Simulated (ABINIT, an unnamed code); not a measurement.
**Quasiparticle gap of BaO (Fm-3m) in ABINIT**

Wanted: ground state, empty states, screening and self-energy for BaO (Fm-3m).

Method: PBE and many-body steps on it, plane waves, in ABINIT 10.8.3.

The database entry behind the starting cell differs from later determinations by our own check (about 0.7 % short), so it need not match the best structure at ambient conditions.

### 1. The starting structure

It takes space group Fm-3m (No. 225, cubic). Conventional cell: a = 5.500 Å, b = 5.500 Å, c = 5.500 Å, α = 90.00°, β = 90.00°, γ = 90.00°. Nearest to Ba lie 6 O at 2.75 Å. Nearest to O lie 6 Ba at 2.75 Å. Farther neighbours and most contacts between anions are not listed.

The cell and positions come from the Crystallography Open Database and are kept as given unless a step says otherwise. Spin-orbit coupling is left out unless a step names it.

### 2. Ground state

This step: ABINIT 10.8.3; DFT, PBE, plane waves, norm-conserving pseudopotentials.

The ground-state density comes first.

run.abi

```
acell 3*1.0 Angstrom
rprim 
  -0.000000000000 2.750000000000 2.750000000000
  2.750000000000 -0.000000000000 2.750000000000
  2.750000000000 2.750000000000 -0.000000000000
ntypat 2
znucl 56 8
natom 2
typat 1 2
xred 
  0.000000000000 0.000000000000 0.000000000000
  0.500000000000 0.500000000000 0.500000000000
pp_dirpath "pseudos"
pseudos "Ba.upf, O.upf"
ecut 36
ngkpt 6 6 6
nshiftk 1
shiftk 0 0 0
kptopt 1
chksymbreak 0
nband 13
occopt 1
tolvrs 1e-10
nstep 60
prtwf 0
optforces 0
optstress 0
indata_prefix "in"
outdata_prefix "out"
tmpdata_prefix "tmp"
```

Started as:

```
OMP_NUM_THREADS=1 mpirun -n 8 abinit run.abi > log
```

Numbers of over 12 decimals in the logs are rounded to 6 here.

Log:

```text
.Version 10.8.3 of ABINIT. v10.8.2 released Aug 2026.

 Symmetries : space group Fm -3 m (#225); Bravais cF (face-center cubic)
================================================================================
 Values of the parameters that define the memory need of the present run
     intxc =       0    ionmov =       0      iscf =       7    lmnmax =       6
     lnmax =       6     mgfft =      40  mpssoang =       3    mqgrid =    3001
     natom =       2  nloc_mem =       1    nspden =       1   nspinor =       1
    nsppol =       1      nsym =      48    n1xccc =    2501    ntypat =       2
    occopt =       1   xclevel =       2
-    mband =          13        mffmem =           1         mkmem =           2
       mpw =        2909          nfft =       64000          nkpt =          16
================================================================================
  Rough estimation (10% accuracy) of disk space for files :
================================================================================

--------------------------------------------------------------------------------
------------- Echo of variables that govern the present computation ------------
--------------------------------------------------------------------------------
 -outvars: echo values of preprocessed input variables --------
            acell      1.8897261259E+00  1.8897261259E+00  1.8897261259E+00 Bohr

      chksymbreak           0
             ecut      3.60000000E+01 Hartree
-          fftalg         312

              ixc     -101130
              kpt      0.00000000E+00  0.00000000E+00  0.00000000E+00
                       1.66666667E-01  0.00000000E+00  0.00000000E+00
                       3.33333333E-01  0.00000000E+00  0.00000000E+00
                       5.00000000E-01  0.00000000E+00  0.00000000E+00
                       1.66666667E-01  1.66666667E-01  0.00000000E+00
                       3.33333333E-01  1.66666667E-01  0.00000000E+00
                       5.00000000E-01  1.66666667E-01  0.00000000E+00
                      -3.33333333E-01  1.66666667E-01  0.00000000E+00
                      -1.66666667E-01  1.66666667E-01  0.00000000E+00
   [... 5 further rows ...]
                      -3.33333333E-01  3.33333333E-01  1.66666667E-01
                      -3.33333333E-01  5.00000000E-01  1.66666667E-01
         kptrlatt        6    0    0      0    6    0      0    0    6
          kptrlen      4.40958592E+01
P           mkmem           2
            natom           2
            nband          13
            ngfft          40      40      40
             nkpt          16
            nstep          60
             nsym          48
           ntypat           2
              occ      2.000000  2.000000  2.000000  2.000000  2.000000  2.000000
                       2.000000  2.000000  0.000000  0.000000  0.000000  0.000000
                       0.000000
        optforces           0
        optstress           0
            prtwf           0
            rprim     -0.0000000000E+00  2.7500000000E+00  2.7500000000E+00
[...]
spgroup         225

           tolvrs      1.00000000E-10

             xred      0.0000000000E+00  0.0000000000E+00  0.0000000000E+00
[...]
znucl       56.00000    8.00000

================================================================================

 chkinp: Checking input parameters for consistency.

================================================================================
== DATASET  1 ==================================================================
-   mpi_nproc: 8, omp_nthreads: 1 (-1 if OMP is not activated)

--- !DatasetInfo
iteration_state: {dtset: 1, }
dimensions: {natom: 2, nkpt: 16, mband: 13, nsppol: 1, nspinor: 1, nspden: 1, mpw: 2909, }
cutoff_energies: {ecut:  36.0, pawecutdg:  -1.0, }
electrons: {nelect:   1.60000000E+01, charge:   0.00000000E+00, occopt:   1.00000000E+00, tsmear:   1.00000000E-02, }

 Real(R)+Recip(G) space primitive vectors, cartesian coordinates (Bohr,Bohr^-1):
 R(1)=  0.0000000  5.1967468  5.1967468  G(1)= -0.0962140  0.0962140  0.0962140
 R(2)=  5.1967468  0.0000000  5.1967468  G(2)=  0.0962140 -0.0962140  0.0962140
 R(3)=  5.1967468  5.1967468  0.0000000  G(3)=  0.0962140  0.0962140 -0.0962140
 Unit cell volume ucvol=  2.8068854E+02 bohr^3
 Angles (23,13,12)=  6.00000000E+01  6.00000000E+01  6.00000000E+01 degrees

 getcut: wavevector=  0.0000  0.0000  0.0000  ngfft=  40  40  40
         ecut(hartree)=     36.000   => boxcut(ratio)=   2.01510

--- Pseudopotential description ------------------------------------------------
- Ba Generated using ONCVPSP code by D. R. Hamann
- 56.00000  10.00000  171031                  znucl, zion, pspdat
12 -101130 2 -1 1958                          pspcod,pspxc,lmax,lloc,mmax
     nproj     2     2     2
  pspatm : epsatm=   26.75150155
         --- l  ekb(1:nproj) -->
[...]
pspatm: atomic psp has been read  and splines computed

- O Generated using ONCVPSP code by D. R. Hamann
-  8.00000   6.00000  171031                  znucl, zion, pspdat
12 -101130 2 -1 936                           pspcod,pspxc,lmax,lloc,mmax
     nproj     2     2     1
  pspatm : epsatm=    6.19545534
         --- l  ekb(1:nproj) -->
[...]
1   -4.717130   -1.149271
             2   -1.331955
 pspatm: atomic psp has been read  and splines computed

   5.27151310E+02                                ecore*ucvol(ha*bohr**3)
--------------------------------------------------------------------------------

_setup2: Arith. and geom. avg. npw (full set) are    2900.005    2899.988

================================================================================

--- !BeginCycle
iteration_state: {dtset: 1, }
solver: {iscf: 7, nstep: 60, nline: 4, wfoptalg: 0, }
tolerances: {tolvrs: 1.00E-10, }

     iter   Etot(hartree)      deltaE(h)  residm     vres2
 ETOT  1  -44.487577563785    -4.449E+01 7.213E-02 1.120E+03
 ETOT  2  -43.827900146011     6.597E-01 8.199E-03 3.519E+03
 ETOT  3  -44.693529551124    -8.656E-01 1.641E-02 1.480E+02
 ETOT  4  -44.728705945606    -3.518E-02 5.119E-03 2.986E+00
 ETOT  5  -44.727461986623     1.244E-03 8.889E-04 6.907E+00
 ETOT  6  -44.729011681466    -1.550E-03 1.683E-03 4.137E-01
 ETOT  7  -44.729060984945    -4.930E-05 1.904E-04 1.923E-01
 ETOT  8  -44.729101488383    -4.050E-05 1.233E-04 5.509E-03
 ETOT  9  -44.729102666763    -1.178E-06 4.333E-05 2.844E-05
 ETOT 10  -44.729102668945    -2.182E-09 2.038E-05 9.078E-07
 ETOT 11  -44.729102669157    -2.116E-10 7.665E-06 1.389E-08
 ETOT 12  -44.729102669159    -2.075E-12 6.107E-06 5.020E-12

 At SCF step   12       vres2   =  5.02E-12 < tolvrs=  1.00E-10 =>converged.

--- !ResultsGS
iteration_state: {dtset: 1, }
comment   : Summary of ground state results
lattice_vectors:
- [ -0.0000000,   5.1967468,   5.1967468, ]
- [  5.1967468,  -0.0000000,   5.1967468, ]
- [  5.1967468,   5.1967468,  -0.0000000, ]
lattice_lengths: [   7.34931,    7.34931,    7.34931, ]
lattice_angles: [ 60.000,  60.000,  60.000, ] # degrees, (23, 13, 12)
lattice_volume:   2.8068854E+02
convergence: {deltae: -2.075E-12, res2:  5.020E-12, residm:  6.107E-06, diffor:  0.000E+00, }
etotal    :  -4.47291027E+01
entropy   :   0.00000000E+00
fermie    :   2.12211073E-01
cartesian_stress_tensor: null
pressure_GPa: null
xred      :
- [  0.0000E+00,   0.0000E+00,   0.0000E+00, Ba]
- [  5.0000E-01,   5.0000E-01,   5.0000E-01,  O]
cartesian_forces: null
force_length_stats: {min: null, max: null, mean: null, }

 Integrated electronic density in atomic spheres:
 ------------------------------------------------
 Atom  Sphere_radius  Integrated_density
    1        2.00000          5.29928117
    2        2.00000          6.08011629
================================================================================

 ----iterations are completed or convergence reached----

 Mean square residual over all n,k,spin=   47.100E-09; max=  61.067E-07
 reduced coordinates (array xred) for    2 atoms
       0.000000000000      0.000000000000      0.000000000000
       0.500000000000      0.500000000000      0.500000000000
 rms dE/dt=  0.0000E+00; max dE/dt=  0.0000E+00; dE/dt below (all hartree)
    1       0.000000000000      0.000000000000      0.000000000000
    2       0.000000000000      0.000000000000      0.000000000000

 cartesian coordinates (angstrom) at end:
    1      0.000000     0.000000     0.000000
    2      2.750000     2.750000     2.750000
 length scales=  1.889726125908  1.889726125908  1.889726125908 bohr
              =  1.000000000000  1.000000000000  1.000000000000 angstroms
 prteigrs : about to open file out_EIG
 Fermi (or HOMO) energy (hartree) =   0.21221   Average Vxc (hartree)=  -0.36572
 Eigenvalues (hartree) for nkpt=  16  k points:
 kpt#   1, nband= 13, wtk=  0.00463, kpt=  0.0000  0.0000  0.0000 (reduced coord)
  -0.73980   -0.34032   -0.16861   -0.16861   -0.16861    0.19608    0.19608    0.19608
   0.34664    0.38498    0.38498    0.38498    0.47026
 prteigrs : prtvol=0 or 1, do not print more k-points.

--- !EnergyTerms
iteration_state     : {dtset: 1, }
comment             : Components of total free energy in Hartree
kinetic             :  1.75934969348282E+01
hartree             :  7.14993714709750E+00
xc                  : -1.09334122506975E+01
Ewald energy        : -3.62875665574323E+01
psp_core            :  1.87806496535707E+00
local_psp           : -2.50878978389847E+01
non_local_psp       :  9.58274930672653E-01
total_energy        : -4.47291026691590E+01
total_energy_eV     : -1.21714088916662E+03
band_energy         : -2.22540400490925E+00

== END DATASET(S) ==============================================================
================================================================================

 -outvars: echo values of variables after computation  --------
           etotal     -4.4729102669E+01
            nband          13
             nkpt          16
          spgroup         225
 [... the other variables as echoed above ...]

 Calculation completed.
```

Run time: 4.8 s. Hardware: 8 MPI ranks of Intel Xeon Platinum 8488C (Sapphire Rapids), shared host; peak memory 0.62 GiB; 37 s of CPU time.

This step gave:

| Property | Result |
| --- | --- |
| total energy | -1217.1409 eV |
| gap | 1.939 eV |
| k of the valence top | 0.5, 0.5, 0 |
| k of the conduction bottom | 0.5, 0.5, 0 |
| least direct gap | 1.939 eV |

The gap is direct, at (0.500, 0.500, 0.000).

(Part 1 of 3 ends here.)

[Paths, hosts, dates, memory and timing lines, banners, echoed tables and standing remarks are left out of the program output.]

[Logs are printed without paths, hosts, clocks, repeated set-up lines and the standing remarks that a program may print on its own settings, such as how far it seeks lower states.]

[Runs of the session that timed out or met a known fault of the program may be left out.]

[Hosts, paths, dates, database ids (printed as entryN), source tags and the programs' standing remarks are cut or masked in the printed files.]

[G0W0 gaps are taken among the corrected bands and points alone; a level outside them can change the order at an edge.]

[Where the unnamed code stands beside ABINIT at settings called matched, ABINIT's density can come from a denser mesh and the files from another edition; pairs whose starting gaps differed by over 0.03 eV were left out, so agreement reads better than it is.]
